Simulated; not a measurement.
## SrH2O2 (model structure): second-harmonic generation and kin

How strongly does SrH2O2 (model structure) double the frequency of light? The cell was made here by substitution or stacking, whether or not such a phase is known.

Program: an electronic-structure code. Level of theory: DFT, PBE, plane-wave PAW, default files, scalar-relativistic, independent-particle optical response without local fields. Results are calculated unless marked as measured.

## (1) The structure

The cell holds 5 atoms: 1 Sr, 2 O and 2 H. Its edges and angles: a = 4.048 Å, b = 4.048 Å, c = 29.838 Å, α = 90.0°, β = 90.0°, γ = 60.0°. All Ca replaced by Sr in a single layer of CaH2O2. Vacuum lies along c. The height across the vacuum is the one that the program set for its solve, not the one typed.

Coordinates:

```cif
data_structure
_symmetry_space_group_name_H-M 'P 1'
_symmetry_Int_Tables_number 1
_cell_length_a 4.0480
_cell_length_b 4.0480
_cell_length_c 29.8376
_cell_angle_alpha 90.000
_cell_angle_beta 90.000
_cell_angle_gamma 60.000
_cell_volume 423.41
loop_
_atom_site_label
_atom_site_type_symbol
_atom_site_fract_x
_atom_site_fract_y
_atom_site_fract_z
_atom_site_occupancy
Sr1 Sr 0.66667 0.66667 0.33787 1
O2 O 0.00000 0.00000 0.30013 1
O3 O 0.33333 0.33333 0.36706 1
H4 H 0.00000 0.00000 0.26588 1
H5 H 0.33333 0.33333 0.33255 1
```

## (2) Relaxation

Spectra hang on bond lengths, so the cell is first brought to its minimum.

This step: DFT, PBE, plane-wave PAW, default files, scalar-relativistic, relaxation.

Input file input.yaml:

```yaml
crystal:
  lattice:
    - [4.04795276, 0.0, 0.0]
    - [2.02397638, 3.50562993, 0.0]
    - [0.0, 0.0, 18.88545421]
  atoms:
    - { symbol: Sr, position: [0.66666667, 0.66666667, 0.53381324] }
    - { symbol: O, position: [0.0, 0.0, 0.47417541] }
    - { symbol: O, position: [0.33333333, 0.33333333, 0.57992418] }
    - { symbol: H, position: [0.0, 0.0, 0.42007582] }
    - { symbol: H, position: [0.33333333, 0.33333333, 0.52540945] }
  periodic: [true, true, false]
kpoints:
  mp_grid: { grid: [8, 8, 1] }
scf:
  occupations: { method: fermi_dirac, width: 0.05 }
hamiltonian:
  xc: pbe
  pseudopotentials: { kind: paw }
output:
  forces: true
  stress: true
relax:
  f_tol: 0.02
  max_steps: 50
  cell: {}
```

The run is started by

```sh
dft run input.yaml --threads 4 --pin off --max-ram 8192MiB --backend cpu --events-out ev --progress --plain --runs-dir out
```

Numbers of over 12 decimals in the logs are rounded to 6 here.

The program printed:

```text
[...]
cell:  # Å, volume = 447.6634 Å³
    - [4.162252, 0, 0]
    - [2.081126, 3.604616, 0]
    - [0, 0, 29.837618]
  atoms:
    - { symbol: Sr, position: [0.666667, 0.666667, 0.340929] }
    - { symbol: O, position: [-6.282276529180816e-17, -2.1464311915574535e-17, 0.300191] }
    - { symbol: O, position: [0.333333, 0.333333, 0.363744] }
    - { symbol: H, position: [-6.043126928723271e-17, -2.1464311915574532e-17, 0.267703] }
    - { symbol: H, position: [0.333333, 0.333333, 0.330925] }
[key lines of the parts left out:]
SCF converged after 7 iterations
Free energy (F): -4714.252995 eV
Fermi energy:    -3.553287 eV
P = ½ c Tr σ = 0.0359 N/m
```

Wall time 12 s (4 threads of Intel Xeon Platinum 8488C (Sapphire Rapids), shared host); peak memory 0.64 GiB; 43 s of CPU time.

With the open boundary the program solves in a cell lengthened to 29.8 Å along the normal; volumes below are of that cell.

The steps of the relaxation:

| step | energy less that of the first step (eV) | largest force component (eV/Å) | volume (Å³) |
| --- | --- | --- | --- |
| 1 | 0.0000 | 2.5193 | 423.41 |
| 2 | -0.1109 | 0.8081 | 436.39 |
| 3 | -0.1637 | 0.2538 | 446.17 |
| 4 | -0.1878 | 0.1147 | 441.48 |
| 5 | -0.1890 | 0.0671 | 443.20 |
| 6 | -0.1887 | 0.0015 | 445.31 |
| 7* | -0.2034 | 0.0032 | 445.31 |
| 8 | -0.2028 | 0.0073 | 447.66 |
| 9* | -0.2040 | 0.0071 | 447.66 |

Relaxation steps marked * repeat the geometry before them on a plane-wave basis chosen anew for their cell, so energy and pressure can jump there.

Forces are held to the 6 operations that the run works with; a distortion that breaks them can't arise in this run.

```csv
cell as run,before,after,change
a (Å),4.048,4.162,+2.8 %
b (Å),4.048,4.162,+2.8 %
```

The atoms that moved most (Å, along periodic axes as changes of fractional coordinates times the final cell, across vacuum about the mean position):

| atom | dx | dy | dz | length |
| --- | --- | --- | --- | --- |
| O3 | 0.000 | 0.000 | -0.099 | 0.099 |
| Sr1 | 0.000 | 0.000 | 0.091 | 0.091 |
| H4 | 0.000 | 0.000 | 0.054 | 0.054 |
| H5 | 0.000 | 0.000 | -0.049 | 0.049 |

The relaxation ends with a largest force component of 0.0071 eV/Å.

## (3) Ground state and bands

The self-consistent density comes first; it also tells whether there is a gap, which decides the occupations and the need for a Drude term.

This step: DFT, PBE, plane-wave PAW, default files, scalar-relativistic, ground state.

Input file input.yaml:

```yaml
crystal:
  lattice:
    - [4.1622521887, 0.0, 0.0]
    - [2.0811260943, 3.6046161323, 0.0]
    - [0.0, 0.0, 29.8376177666]
  atoms:
    - { symbol: Sr, position: [0.6666666667, 0.6666666667, 0.3409292554] }
    - { symbol: O, position: [0.0, 0.0, 0.3001909924] }
    - { symbol: O, position: [0.3333333333, 0.3333333333, 0.3637442862] }
    - { symbol: H, position: [0.0, 0.0, 0.267702543] }
    - { symbol: H, position: [0.3333333333, 0.3333333333, 0.3309246691] }
  periodic: [true, true, false]
kpoints:
  mp_grid: { grid: [7, 7, 1] }
  band_path:
    path:
      - [0.0, 0.0, 0.0]
      - [0.0, -0.5, 0.0]
      - [0.33333333, -0.33333333, 0.0]
      - [0.0, 0.0, 0.0]
    npoints: 20
scf:
  occupations: { method: fermi_dirac, width: 0.05 }
  n_extra_bands: 9
hamiltonian:
  xc: pbe
  pseudopotentials: { kind: paw }
output:
  forces: true
  stress: true
  populations: true
  write_bands: true
```

The program printed:

```text
[...]
Crystal: 5 atoms, lattice volume = 447.663 Å³
Basis set: ecut = 420 eV, 8637 PW (Γ), exchange–correlation on 60×60×400 points (8 copies of the dense FFT grid, shifted against one another)
Bands: 21, of which v1, the nominal top of the filled ones, is band 12 counted from 1 (11 counted from 0)
[...]
k-points: 8 of 49 (time reversal used)
[...]
SCF 1 converged in 8 iterations: F = -4714.252991 eV  dr2 = 1.77e-8
[...]
SCF converged after 8 iterations
Free energy (F): -4714.252991 eV
[...]
Fermi energy:    -3.558170 eV
[...]
```

It took 5.8 s on 4 threads; peak memory 0.8 GiB; 22 s of CPU time.

Numbers from this step:

| Property | Result |
| --- | --- |
| free energy | -4714.2530 eV |
| Fermi energy | -3.558 eV |
| gap by band count | 3.568 eV |
| electrons | 24 |
| symmetry operations | 6 |
| gap on the k-mesh | 3.568 eV |
| gap on the path | 3.568 eV |
| least direct gap on the path | 3.568 eV |

There is a gap, 3.57 eV on the path. The cell is left with forces up to 0.01 eV/Å after its relaxation.

## (4) Spectrum

With the density converged, the vertical transitions are summed over the zone.

This step: DFT, PBE, plane-wave PAW, default files, scalar-relativistic, independent-particle optical response without local fields.

input.yaml, the sections that differ from step 3:

```yaml
kpoints:
  mp_grid: { grid: [7, 7, 1] }
scf:
  occupations: { method: fixed }
output:
  optics:
    e_range: [0, 10]
    de: 0.05
    sigma: 0.05
    nscf_kmesh: { grid: [12, 12, 1] }
    bands: { spectra_wanted_up_to: 10 }
# crystal, hamiltonian: as in step 3
```

The program printed:

```text
[...]
Crystal: 5 atoms, lattice volume = 447.663 Å³
Basis set: ecut = 420 eV, 8637 PW (Γ)
Bands: 17, of which v1, the nominal top of the filled ones, is band 12 counted from 1 (11 counted from 0)
Symmetry: 6 space group operations
[...]
k-points: 8 of 49 (time reversal used)
[...]
SCF iter   1: F=—  HF=-4714.252279 eV  |F-HF|=—  |Δ(HF+E_count)|=         —  Δρ=1.07e-3  dr2=8.98e-3  ethr=1.77e-3  ⟨swp⟩=6.8  Hψ=857  notcnv=0  defer=22
[...]
SCF iter  11: F=-4714.253073 eV  HF=-4714.253073 eV  |F-HF|=1.82e-12  |Δ(HF+E_count)|=  7.19e-11  Δρ=9.18e-9  dr2=3.48e-13  ethr=1.00e-12  ⟨swp⟩=19.5  Hψ=1125  notcnv=0
SCF 1 converged in 11 iterations: F = -4714.253073 eV  dr2 = 3.48e-13
[...]
NSCF: frozen V_eff on 19 k-points
[...]
output.optics: what the bands over the 43 summed would add to eps1, eps2 and the energy-loss function is held between a lower and an upper bound (11 Lanczos steps). eps1, eps2 and their loss function (loss_summed_bands) are given on every row as the summed bands alone make them. Along an axis, on a row where the two bounds hold the loss function to about 1 % of the greater of itself and 0.5 % of |1/eps|, its cell (loss_completed) is given, with the completed eps1 and eps2 that it is formed of (a cell that is left empty reads nan in the table and null in the record). The two bounds hold it so along every axis on all 201 rows up to 10.000 eV. [rest of the remark cut]
SCF converged after 11 iterations
Free energy (F): -4714.253073 eV
[...]
Internal energy: -4714.253073 eV  (E = F + TS)
E sigma→0 (E₀):  -4714.253073 eV
Fermi energy:    -5.380144 eV
[...]
--- Band table (eV; the first three rows and the last of 8) ---
  k-point 0: bands = [... 8 lower, -6.7841, -6.7841, -5.3801, -5.3801, -1.8111 (-1.8111°), -0.5618 (-0.5687°), -0.1225, 0.5212, ... 1 higher]
  k-point 1: bands = [... 8 lower, -6.6745, -6.6010, -5.6210, -5.4378, -1.5023 (-1.5023°), -0.3249 (-0.3309°), 0.1017, 0.7511, ... 1 higher]
  k-point 2: bands = [... 8 lower, -6.4000, -6.3304, -5.9680, -5.5879, -0.7537 (-0.7537°), 0.3330 (0.3305°), 0.7659, 1.2306, ... 1 higher]
  k-point 7: bands = [... 8 lower, -6.6854, -6.0301, -5.9397, -5.5605, 0.7726 (0.7727°), 1.2143 (1.2143°), 1.4311 (1.4311°), 1.6620, ... 1 higher]
  ° read free of the cell's end (the report's vacuum.weakly_bound_levels)
```

It took 19 s on 4 threads; peak memory 1.2 GiB.

The column dr2 measures how far the density is from self-consistency, as an energy; F and HF (Harris–Foulkes) agree once it is small.

Read-outs, printed or worked out from the files:

| Property | Result |
| --- | --- |
| static polarisability along x | 0.6505 Å |
| onset (0.5 % absorbance, or the direct gap if higher) | 3.569 eV |
| strongest absorbance peak | 7.981 eV |
| peak absorbance | 6.056 % |
| least direct gap on the mesh | 3.569 eV |
| bands summed | 43 |
| spectra valid up to | 12.82 eV |
| program's estimate of the k-sum error in Im epsilon | 0.07 % |
| electrons in the f-sum | 10.78 |

The absorbance of the free sheet, E ∥ x or y has structure finer than the step of the table below, so its rows give means over 0.25 eV, whole bins alone (the curve runs from 0 to 10 eV). Peaks (eV: height): 6.900: 3.34, 7.350: 3.74, 8.000: 5.98, 8.350: 5.04, 9.200: 5.55.

Table of absorbance of the free sheet, E ∥ x or y by photon energy; means over each step:

photon energy (eV), absorbance of the free sheet, E ∥ x or y (%) and a bar:
```
     3.25       0.00 
     3.50       0.28 ##
     3.75       1.09 ######
     4.00       0.94 #####
     4.25       0.80 #####
     4.50       0.70 ####
     4.75       0.70 ####
     5.00       0.91 #####
     5.25       0.91 #####
     5.50       0.90 #####
     5.75       0.88 #####
     6.00       1.03 ######
     6.25       1.18 #######
     6.50       1.40 ########
     6.75       2.57 ###############
     7.00       2.87 ################
     7.25       3.05 #################
     7.50       3.14 ##################
     7.75       5.18 #############################
     8.00       5.32 ##############################
     8.25       4.65 ##########################
     8.50       3.81 #####################
     8.75       3.29 ###################
     9.00       4.56 ##########################
     9.25       4.71 ###########################
     9.50       4.17 ########################
     9.75       3.74 #####################
```

## (5) Second-order susceptibility

The static χ(2) follows from first-order wave functions by the 2n+1 theorem, local fields included.

This step: DFT, PBE, plane-wave PAW, default files, scalar-relativistic, static second-order response by perturbation theory.

input.yaml, as its differences from that of step 4:

```diff
@@ -19,8 +19,3 @@
   pseudopotentials: { kind: paw }
-output:
-  optics:
-    e_range: [0, 10]
-    de: 0.05
-    sigma: 0.05
-    nscf_kmesh: { grid: [12, 12, 1] }
-    bands: { spectra_wanted_up_to: 10 }
+dielectric:
+  raman: true
```

The program printed:

```text
[...]
Crystal: 5 atoms, lattice volume = 447.663 Å³
Basis set: ecut = 420 eV, 8637 PW (Γ), exchange–correlation on 60×60×400 points (8 copies of the dense FFT grid, shifted against one another)
Bands: 17, of which v1, the nominal top of the filled ones, is band 12 counted from 1 (11 counted from 0)
[...]
k-points: 16 of 49 (irreducible under 2 space group operations, time reversal used)
[...]
SCF 1 converged in 10 iterations: F = -4714.252991 eV  dr2 = 3.00e-11
[...]
DFPT response loops at Γ: preconditioner auto → none (the input reference at scf.mixing.eps_inf says where Resta's filter doesn't serve); β = 0.50; Broyden in place of MSR1
[...]
Bands: 13, of which v1, the nominal top of the filled ones, is band 12 counted from 1 (11 counted from 0)
k-points: 20 of 64 (irreducible under 2 space group operations, time reversal used)
[...]
SCF 1 converged in 8 iterations: F = -4714.254853 eV  dr2 = 2.12e-12
[...]
SCF converged after 10 iterations
Free energy (F): -4714.252991 eV
[...]
Fermi energy:    -5.380141 eV
[...]
ε∞ (high-frequency dielectric tensor):
[...]
α∞ (the layer's polarisability for a field applied outside it; Å, Gaussian; ε∞ is over the cell's 29.838 Å):
[...]
```

Wall time 2.1 min (4 threads); peak memory 2.3 GiB; 8 min of CPU time.

This step gave:

* largest chi(2) component at low energy: 1.717 nm pm/V

Static second-order susceptibility; symmetry ties some of these components together, cell value times cell height. Chi2, by row:

| component | χ(2) (nm·pm/V) |
| --- | --- |
| xxy | -1.72 |
| xxz | 0.32 |
| yyy | 1.72 |
| yyz | 0.32 |
| zzz | 0.2 |

## (6) Summary of results

| Item | Value |
| --- | --- |
| gap on the path | 3.57 eV |
| least direct gap on the path | 3.57 eV |
| static polarisability along x | 0.650 Å |
| onset (0.5 % absorbance, or the direct gap if higher) | 3.57 eV |
| strongest absorbance peak | 7.98 eV |
| peak absorbance | 6.06 % |
| largest chi(2) component at low energy (second-order susceptibility) | 1.72 nm pm/V |

In words: The largest component at low energy is 1.72 nm pm/V. In the base spectrum excitons and phonon-assisted transitions are missing, and so are local fields; PBE gaps are as a rule too small, which pulls the onset down and the polarisability up. In the base run ε includes the program's bounded estimate of what the bands above those summed add. In the base run the cell is 29.8 Å high, and the in-plane polarisability is (ε − 1) times that height over 4π; a run in another cell uses its own height.

[Logs are printed without paths, hosts, clocks, repeated set-up lines and the standing remarks that a program may print on its own settings, such as how far it seeks lower states.]

[Hosts, paths, dates, database ids (printed as entryN), source tags and the programs' standing remarks are cut or masked in the printed files.]
